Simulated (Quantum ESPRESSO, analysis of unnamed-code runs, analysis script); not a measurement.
# Calculated records

### V_N in AlN (P6_3mc): levels at two cutoffs (Quantum ESPRESSO)

The cell holds 71 atoms: 36 Al and 35 N. Its edges and angles: a = 9.345 Å, b = 9.345 Å, c = 9.978 Å, α = 90.0°, β = 90.0°, γ = 120.0°. It derives from AlN (space group P6_3mc). Nearest the centre at fractional (0.556, 0.444, 0.440): Al34 at 2.08 Å, Al57 at 2.08 Å, Al26 at 2.08 Å, Al33 at 2.26 Å, N39 at 3.08 Å, N63 at 3.08 Å, N59 at 3.08 Å, N32 at 3.08 Å. The cell carries charge +2.

| Item | Value |
| --- | --- |
| method | Quantum ESPRESSO plane-wave DFT, PBEsol, GBRV 1.5 PBEsol potentials; relaxation of all atoms of a defect supercell at fixed charge in a uniform background (and 1 further level or step) |
| program | Quantum ESPRESSO 7.5 and analysis script |
| settings of one run | k points one point (1/4, 1/4, 1/4), cutoff 544.228 eV, 145 bands, potential files N: n_pbesol_v1.2.uspp.F.UPF, Al: al_pbesol_v1.uspp.F.UPF, valence N: 5.0, Al: 3.0 e, potential kinds N: us, Al: us, pp set GBRV 1.5 PBEsol, ecut scale 0.9, cell from relaxed with Quantum ESPRESSO at this level in an earlier run |
| cost | 6 runs, 30 min in all on 4 MPI ranks of Arm Neoverse V1, shared host (the runs of this entry) |
| notes | The cell carries charge +2 in a uniform background. The program’s warnings: the system is metallic, specify occupations. The cutoff of 40 Ry gives (+3/+2) at 0.09 and (+2/+1) at 0.15 eV from the valence top, in doubt (see the remarks), in a gap of 4.08 eV (charges +1 to +3 were run). What this leaves open: one k-point off the zone centre stands for the whole zone; PBEsol makes the gap too small and tends to spread out bound carriers. |
| difference in the gap | 0.037 eV |
| largest difference in a level | 0.010 eV |
| largest difference in a formation energy | 0.035 eV |

The corrected levels differ by at most 0.010 eV, at (+3/+2), the gaps by 0.037 eV and the formation energies by 0.035 eV. The cutoff of 27 Ry gives (+3/+2) at 0.08 and (+2/+1) at 0.15 eV from the valence top, in doubt (see the remarks), in a gap of 4.04 eV (charges +1 to +3 were run).

[Hosts, paths, dates, database ids (printed as entryN), source tags and the programs' standing remarks are cut or masked in the printed files.]
